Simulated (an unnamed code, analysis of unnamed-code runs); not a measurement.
# Charge state 0 of V_S (site 2) in Li9S3N (Pm-3m)

How does the lattice of Li9S3N (Pm-3m) respond to V_S (site 2) at charge 0, and which states lie at the filling edge? The model is a cell of 52 host atoms with 1 S taken out.

Calculated with the unnamed code; plane-wave PAW DFT, PBEsol; relaxation and single points of a defect supercell.

### Step 1. The structure

The cell holds 51 atoms: 36 Li, 11 S and 4 N. Its edges and angles: a = 9.448 Å, b = 9.448 Å, c = 9.448 Å, α = 109.5°, β = 109.5°, γ = 109.5°. It derives from Li9S3N (space group Pm-3m). Nearest the centre at fractional (0.250, 0.250, 0.500): Li9 at 2.48 Å, Li24 at 2.48 Å, Li15 at 2.48 Å, Li1 at 2.48 Å, Li18 at 2.48 Å, Li29 at 2.48 Å, Li5 at 2.48 Å, Li33 at 2.48 Å.

Screening for the image-charge correction: ε∞ = 4.54, ε0 = 11.18, from a response run on this crystal (DFPT, PBEsol) at that run's own cell.

The cell's shortest repeat is 9.4 Å.

### Step 2. Geometry, PBEsol

Each atom starts 0.03 Å or so off its site in a random direction: a symmetric start keeps its symmetry, and would miss off-centre moves and Jahn–Teller distortions. Forces are taken at the zone centre alone.

Input file q0.relax_smeared/input.yaml:

```yaml
crystal:
  lattice:
    - [-5.45472802, 5.45472802, 5.45472802]
    - [5.45472802, -5.45472802, 5.45472802]
    - [5.45472802, 5.45472802, -5.45472802]
  atoms:
    - { symbol: Li, position: [0.0, 0.28303726, 0.5] }
    - { symbol: Li, position: [0.0, 0.78303726, 0.0] }
    - { symbol: Li, position: [0.5, 0.28303726, 0.0] }
    - { symbol: Li, position: [0.5, 0.78303726, 0.5] }
    - { symbol: Li, position: [0.21696274, 0.21696274, 0.21696274] }
    - { symbol: Li, position: [0.21696274, 0.71696274, 0.71696274] }
    - { symbol: Li, position: [0.71696274, 0.21696274, 0.71696274] }
    - { symbol: Li, position: [0.71696274, 0.71696274, 0.21696274] }
    - { symbol: Li, position: [0.28303726, 0.28303726, 0.78303726] }
    - { symbol: Li, position: [0.28303726, 0.78303726, 0.28303726] }
    - { symbol: Li, position: [0.78303726, 0.28303726, 0.28303726] }
    - { symbol: Li, position: [0.78303726, 0.78303726, 0.78303726] }
    - { symbol: Li, position: [0.0, 0.21696274, 0.0] }
    - { symbol: Li, position: [0.0, 0.71696274, 0.5] }
    - { symbol: Li, position: [0.5, 0.21696274, 0.5] }
    - { symbol: Li, position: [0.5, 0.71696274, 0.0] }
    - { symbol: Li, position: [0.21696274, 0.0, 0.0] }
    - { symbol: Li, position: [0.21696274, 0.5, 0.5] }
    - { symbol: Li, position: [0.71696274, 0.0, 0.5] }
    - { symbol: Li, position: [0.71696274, 0.5, 0.0] }
    - { symbol: Li, position: [0.0, 0.0, 0.78303726] }
    - { symbol: Li, position: [0.0, 0.5, 0.28303726] }
    - { symbol: Li, position: [0.5, 0.0, 0.28303726] }
    - { symbol: Li, position: [0.5, 0.5, 0.78303726] }
    - { symbol: Li, position: [0.0, 0.0, 0.5] }
    - { symbol: Li, position: [0.0, 0.5, 0.0] }
    - { symbol: Li, position: [0.5, 0.0, 0.0] }
    - { symbol: Li, position: [0.5, 0.5, 0.5] }
    - { symbol: Li, position: [0.28303726, 0.0, 0.5] }
    - { symbol: Li, position: [0.28303726, 0.5, 0.0] }
    - { symbol: Li, position: [0.78303726, 0.0, 0.0] }
    - { symbol: Li, position: [0.78303726, 0.5, 0.5] }
    - { symbol: Li, position: [0.0, 0.0, 0.21696274] }
    - { symbol: Li, position: [0.0, 0.5, 0.71696274] }
    - { symbol: Li, position: [0.5, 0.0, 0.71696274] }
    - { symbol: Li, position: [0.5, 0.5, 0.21696274] }
    - { symbol: S, position: [0.25, 0.25, 0.5] }
    - { symbol: S, position: [0.25, 0.75, 0.0] }
    - { symbol: S, position: [0.75, 0.25, 0.0] }
    - { symbol: S, position: [0.75, 0.75, 0.5] }
    - { symbol: S, position: [0.0, 0.25, 0.75] }
    - { symbol: S, position: [0.0, 0.75, 0.25] }
    - { symbol: S, position: [0.5, 0.25, 0.25] }
    - { symbol: S, position: [0.5, 0.75, 0.75] }
    - { symbol: S, position: [0.25, 0.0, 0.75] }
    - { symbol: S, position: [0.25, 0.5, 0.25] }
    - { symbol: S, position: [0.75, 0.0, 0.25] }
    - { symbol: S, position: [0.75, 0.5, 0.75] }
    - { symbol: "N", position: [0.0, 0.0, 0.0] }
    - { symbol: "N", position: [0.0, 0.5, 0.5] }
    - { symbol: "N", position: [0.5, 0.0, 0.5] }
    - { symbol: "N", position: [0.5, 0.5, 0.0] }
  supercell: [1, 1, 1]
  defects: [{ vacancy: 36 }]
basis:
  ecutwfc: 420
  xc_grid: 2
hamiltonian:
  xc: pbesol
kpoints:
  mp_grid: { grid: [1, 1, 1] }
scf:
  occupations: { method: fermi_dirac, width: 0.01 }
  max_iter: 80
output:
  forces: true
  charged_corrections: { epsilon: 4.54, static_epsilon: 11.18 }
relax:
  f_tol: 0.01
  max_steps: 80
  random_displacement: { amplitude: 0.03, seed: 8 }
checkpoint:
  write: "../q0.relax_smeared.run"
  compress: false
  write_wavefunctions: true
  write_every: 100000
```

Launch:

```console
$ dft run input.yaml --threads 4 --pin off --max-ram 7536MiB --backend cpu --events-out ev --progress --plain --runs-dir out
```

Numbers of over 12 decimals in the logs are rounded to 6 here.

The program printed:

```text
[... repeated set-up lines and file paths are left out, and long positions are rounded to six places ...]
Engine: dft, x86_64-unknown-linux-gnu
Pseudopotentials: kind: paw
Pseudopotential: Li, paw, valence charge 3, recommended cutoff 420 eV (normal), Li.paw
Pseudopotential: S, paw, valence charge 6, recommended cutoff 420 eV (normal), S.paw
Pseudopotential: N, paw, valence charge 5, recommended cutoff 420 eV (normal), N.paw
Functional definition: PBEsol
  exchange = pbesol_x
  correlation = pbesol_c
Crystal: 51 atoms, lattice volume = 649.201 Å³
Basis set: ecut = 420 eV, 12695 PW (Γ), exchange–correlation on 128×128×128 points (8 copies of the dense FFT grid, shifted against one another)
Bands: 148, of which v1, the nominal top of the filled ones, is band 97 counted from 1 (96 counted from 0)
Symmetry: 1 space group operations
k-points: 1
Non-local potential: Li, projectors of the file, l = 0: 3, l = 1: 2, l = 2: 1
Non-local potential: S, projectors of the file, l = 0: 2, l = 1: 2, l = 2: 2
Non-local potential: N, projectors of the file, l = 0: 2, l = 1: 2, l = 2: 1
PAW form: soft (Blöchl's): semilocal exchange-correlation on the pseudo side does not see the compensation charge
PAW frozen core: S, regenerated for the run's functional, and the local potential with it (the file was generated under x = pbe(κ = 0.804, μ = 0.219515), c = pbe(β = 0.066725))
PAW frozen core: N, regenerated for the run's functional, and the local potential with it (the file was generated under x = pbe(κ = 0.804, μ = 0.219515), c = pbe(β = 0.066725))
PAW one-centre angular grid: Li, 110 points (default); XC on 64 Gauss nodes
PAW one-centre angular grid: S, 110 points (default); XC on 64 Gauss nodes
PAW one-centre angular grid: N, 110 points (default); XC on 64 Gauss nodes
Initial density: superposition of atomic densities (neutral atoms: chi_scale 0, normalization atom), corrected by the library's trained network
Initial wavefunctions: pseudopotential atomic-orbital guess
Functional: x = pbesol(κ = 0.804, μ = 0.123457), c = pbesol(β = 0.046)
SCF iter   1: F=—  HF=-18606.118420 eV  |F-HF|=—  |Δ(HF+E_count)|=         —  Δρ=4.80e-3  dr2=2.14e-1  ethr=1.77e-3  ⟨swp⟩=7.0  Hψ=722  notcnv=0  defer=21
preconditioner: auto → Resta (q_TF=auto, 2.231 Å⁻¹)  ε∞=3.5  [insulator: Δε(μ)=1.612 eV  Ē_g=10.184 eV  σ=0.010 eV  W_gap=1.00  n_scr=134 (ndim 8)  ℏωp=16.1 eV  f_vac=0.000  D(μ)=0.00/eV (n_scr^D=0)  ε∞_Penn≈3.5]
SCF iter   2: F=—  HF=-18606.049593 eV  |F-HF|=—  |Δ(HF+E_count)|=   6.88e-2  Δρ=2.10e-3  dr2=4.91e-2  ethr=1.10e-4  ⟨swp⟩=2.0  Hψ=191  notcnv=0  defer=44
SCF iter   3: F=—  HF=-18606.034545 eV  |F-HF|=—  |Δ(HF+E_count)|=   1.50e-2  Δρ=3.97e-4  dr2=1.40e-3  ethr=2.53e-5  ⟨swp⟩=2.0  Hψ=161  notcnv=0  defer=44
SCF iter   4: F=—  HF=-18606.034367 eV  |F-HF|=—  |Δ(HF+E_count)|=   1.78e-4  Δρ=1.74e-4  dr2=3.41e-4  ethr=7.21e-7  ⟨swp⟩=2.0  Hψ=154  notcnv=0  defer=44
SCF iter   5: F=—  HF=-18606.034295 eV  |F-HF|=—  |Δ(HF+E_count)|=   7.18e-5  Δρ=3.11e-5  dr2=1.53e-5  ethr=1.76e-7  ⟨swp⟩=2.0  Hψ=194  notcnv=0  defer=44
SCF iter   6: F=-18606.034292 eV  HF=-18606.034292 eV  |F-HF|=8.63e-8  |Δ(HF+E_count)|=   2.99e-6  Δρ=5.66e-6  dr2=3.19e-7  ethr=1.29e-9  ⟨swp⟩=4.0  Hψ=392  notcnv=0
SCF 1 converged in 6 iterations: F = -18606.034292 eV  dr2 = 3.19e-7
  greatest PAW one-centre occupation: 1.000 electrons in one spin orbital (limit 2), on the Li atom at site 33 (counted from 0), in its partial waves of l = 0
relax step   1: F+E_penalty+E_count = -18606.03429201 eV  Δ(F+E_penalty+E_count) = +0.000e0 eV  max|allowed force component| = 2.872e-1 eV/Å  Δτ_max = 0.0000 Å  (6 SCF iters, dr2 threshold 2.50e-6 eV, accepted)
[... the SCF cycles and remarks between the steps are left out from here to the last step ...]
relax step   2: F+E_penalty+E_count = -18606.17466202 eV  Δ(F+E_penalty+E_count) = -1.404e-1 eV  max|allowed force component| = 1.521e-1 eV/Å  Δτ_max = 0.1367 Å  (6 SCF iters, dr2 threshold 5.15e-6 eV, accepted)
relax step   3: F+E_penalty+E_count = -18606.20381161 eV  Δ(F+E_penalty+E_count) = -2.915e-2 eV  max|allowed force component| = 1.338e-2 eV/Å  Δτ_max = 0.0582 Å  (6 SCF iters, dr2 threshold 1.45e-6 eV, accepted)
SCF iter   1: F=—  HF=-18606.204095 eV  |F-HF|=—  |Δ(HF+E_count)|=         —  Δρ=2.37e-4  dr2=4.36e-4  ethr=3.07e-6  ⟨swp⟩=5.0  Hψ=376  notcnv=0  defer=44
SCF iter   2: F=—  HF=-18606.204028 eV  |F-HF|=—  |Δ(HF+E_count)|=   6.68e-5  Δρ=1.22e-4  dr2=9.86e-5  ethr=2.25e-7  ⟨swp⟩=1.0  Hψ=171  notcnv=0  defer=44
SCF iter   3: F=—  HF=-18606.204125 eV  |F-HF|=—  |Δ(HF+E_count)|=   9.64e-5  Δρ=1.62e-5  dr2=2.00e-6  ethr=5.08e-8  ⟨swp⟩=2.0  Hψ=158  notcnv=0  defer=44
iter 4 did not close the SCF: its close was put off for the readings that it lacked (scf_convergence_deferred on its scf_iter line)
SCF iter   4: F=-18606.204125 eV  HF=-18606.204125 eV  |F-HF|=1.69e-8  |Δ(HF+E_count)|=   8.69e-8  Δρ=2.90e-6  dr2=5.17e-8  ethr=1.03e-9  ⟨swp⟩=2.0  Hψ=200  notcnv=0  defer=44
iter 5 did not close the SCF: its close was put off for the readings that it lacked (scf_convergence_deferred on its scf_iter line)
SCF iter   5: F=-18606.204125 eV  HF=-18606.204125 eV  |F-HF|=1.13e-10  |Δ(HF+E_count)|=   2.33e-8  Δρ=4.54e-7  dr2=1.48e-9  ethr=2.66e-11  ⟨swp⟩=2.0  Hψ=200  notcnv=0  defer=44
SCF iter   6: F=-18606.204125 eV  HF=-18606.204125 eV  |F-HF|=2.55e-11  |Δ(HF+E_count)|=  4.95e-10  Δρ=1.01e-7  dr2=1.04e-10  ethr=1.00e-12  ⟨swp⟩=1.0  Hψ=310  notcnv=0
SCF 4 converged in 6 iterations: F = -18606.204125 eV  dr2 = 1.04e-10
relax step   4: F+E_penalty+E_count = -18606.20412480 eV  Δ(F+E_penalty+E_count) = -3.132e-4 eV  max|allowed force component| = 9.265e-4 eV/Å  Δτ_max = 0.0092 Å  (6 SCF iters, accepted)
NSCF: frozen V_eff on 1 k-points
the band table was solved once a step of the walk had ended and its energy, with any forces and stress, was formed, with the checks that follow a solve (690 applications of the Hamiltonian). They found nothing against the state; [...]
SCF converged after 6 iterations
Free energy (F): -18606.204125 eV
Harris-Foulkes:  -18606.204125 eV  (|F-HF|=2.55e-11)
Internal energy: -18606.204125 eV  (E = F + TS)
E sigma→0 (E₀):  -18606.204125 eV
Fermi energy:    5.096451 eV
--- Per-component energies (eV) ---
  E_band       = -3016.591180
  E_kinetic    = 2518.617522
  E_local      = -6586.145418  (includes V_loc(G=0)·N_el)
  E_nonlocal   = -696.789173
  E_hartree    = 2046.066438
  E_xc         = -1701.671802
  E_vxc        = -1793.209712  (∫ρ·V_xc dr)
  E_paw        = -7621.139063  (= ΣΔE_a)
  E_vpaw       = -551.198413  (= ΣTr[D̂ρ^β])
  E_aug_tail   = 0.001059  (compensation charges beyond the density's cutoff)
  E_ewald      = -6565.937524
  E_core_change = 0.793838  (= ΣΔE_core)
  E_smearing   = -0.000000  (= −TS)
  E_closure    = 0.000000  (closes the sum)
  Σ components = -18606.204125   (vs F -18606.204125, Δ=0.00e0)
--- Forces (eV/Å), atoms counted from 1 ---
  atom   1  Li     0.00029628    -0.00047241    -0.00029685
  atom   2  Li     0.00053334     0.00031233     0.00010368
  [... 2 atoms left out ...]
  atom   5  Li    -0.00026751     0.00007066     0.00045301
  [... 3 atoms left out ...]
  atom   9  Li     0.00030678     0.00023922    -0.00030396
  [... 5 atoms left out ...]
  atom  15  Li    -0.00045760     0.00017430     0.00044385
  [... 2 atoms left out ...]
  atom  18  Li     0.00014631    -0.00018350     0.00009228
  [... 5 atoms left out ...]
  atom  24  Li     0.00031891     0.00022471    -0.00008224
  atom  25  Li    -0.00009094    -0.00000647    -0.00069306
  [... 2 atoms left out ...]
  atom  28  Li     0.00007737     0.00007882     0.00056796
  atom  29  Li    -0.00027393     0.00024647    -0.00008455
  [... 3 atoms left out ...]
  atom  33  Li    -0.00023735    -0.00043840    -0.00023396
  [... 18 atoms left out ...]
  max |Σ_I F_I| component: 1.19e-6 eV/Å
--- Band table (eV) ---
  k-point 0: bands = ["-41.8779", "-41.8779", "-41.7238", "-41.7236", [... 140 left out ...] "10.8646", "10.9993", "11.0479", "11.1499"]
--- Relaxed structure (4 steps of the walk, 4 accepted, 0 SCFs on fresh bases) ---
  F+E_penalty+E_count = -18606.20412480 eV   max|allowed force component| = 9.265e-4 eV/Å
  atoms:
    - { symbol: Li, position: [-0.001969, 0.278938, 0.500010] }
    - { symbol: Li, position: [0.001395, 0.784112, 0.002741] }
    [... 2 atoms left out ...]
    - { symbol: Li, position: [0.220832, 0.220447, 0.218561] }
    [... 3 atoms left out ...]
    - { symbol: Li, position: [0.279371, 0.278905, 0.781379] }
    [... 5 atoms left out ...]
    - { symbol: Li, position: [0.502210, 0.220407, 0.499965] }
    [... 2 atoms left out ...]
    - { symbol: Li, position: [0.220871, 0.501895, 0.499972] }
    [... 5 atoms left out ...]
    - { symbol: Li, position: [0.502263, 0.501878, 0.781398] }
    - { symbol: Li, position: [-0.015548, -0.015943, 0.499987] }
    [... 2 atoms left out ...]
    - { symbol: Li, position: [0.515723, 0.515266, 0.499974] }
    - { symbol: Li, position: [0.279330, -0.002511, 0.499998] }
    [... 3 atoms left out ...]
    - { symbol: Li, position: [-0.002001, -0.002491, 0.218617] }
    [... 18 atoms left out ...]
```

The job ended after 6.1 s (4 threads of Intel Xeon Platinum 8488C (Sapphire Rapids), shared host; peak memory 0.74 GiB).

Relaxation path:

| step | energy less that of the first step (eV) | largest force component (eV/Å) |
| --- | --- | --- |
| 1 | 0.0000 | 0.2872 |
| 2 | -0.1404 | 0.1521 |
| 3 | -0.1695 | 0.0134 |
| 4 | -0.1698 | 0.0009 |

The atoms that moved most (Å, from the sites as typed, ahead of the random displacement, the mean shift of all atoms taken out):

| atom | dx | dy | dz | length |
| --- | --- | --- | --- | --- |
| Li25 | 0.000 | 0.000 | -0.171 | 0.171 |
| Li28 | 0.000 | 0.000 | 0.170 | 0.170 |
| Li18 | -0.009 | 0.009 | 0.033 | 0.035 |
| N50 | 0.025 | -0.025 | 0.000 | 0.035 |
| N48 | 0.025 | 0.025 | 0.000 | 0.035 |
| Li29 | 0.009 | -0.009 | -0.033 | 0.035 |
| N49 | -0.025 | 0.025 | 0.000 | 0.035 |
| Li24 | -0.009 | -0.009 | 0.033 | 0.035 |

The largest force component ends at 0.0009 eV/Å, within the tolerance of 0.01 eV/Å. The energy fell by 0.17 eV, counted from the randomly displaced start.

The atoms nearest to the centre after the run:

| atom | distance (Å) |
| --- | --- |
| Li1 | 2.485 |
| Li18 | 2.485 |
| Li24 | 2.488 |
| Li5 | 2.488 |
| Li9 | 2.488 |
| Li33 | 2.489 |
| Li15 | 2.490 |
| Li29 | 2.492 |

(Continued in part 2 of 2.)

[Logs are printed without paths, hosts, clocks, repeated set-up lines and the standing remarks that a program may print on its own settings, such as how far it seeks lower states.]

[Hosts, paths, dates, database ids (printed as entryN), source tags and the programs' standing remarks are cut or masked in the printed files.]

[A defect's name tells the site on which it was built; relaxed atoms can leave that site.]

[For some hosts the program warned that the k-mesh of the response run may be too coarse for force constants and the static dielectric constant; such warnings are not shown here.]
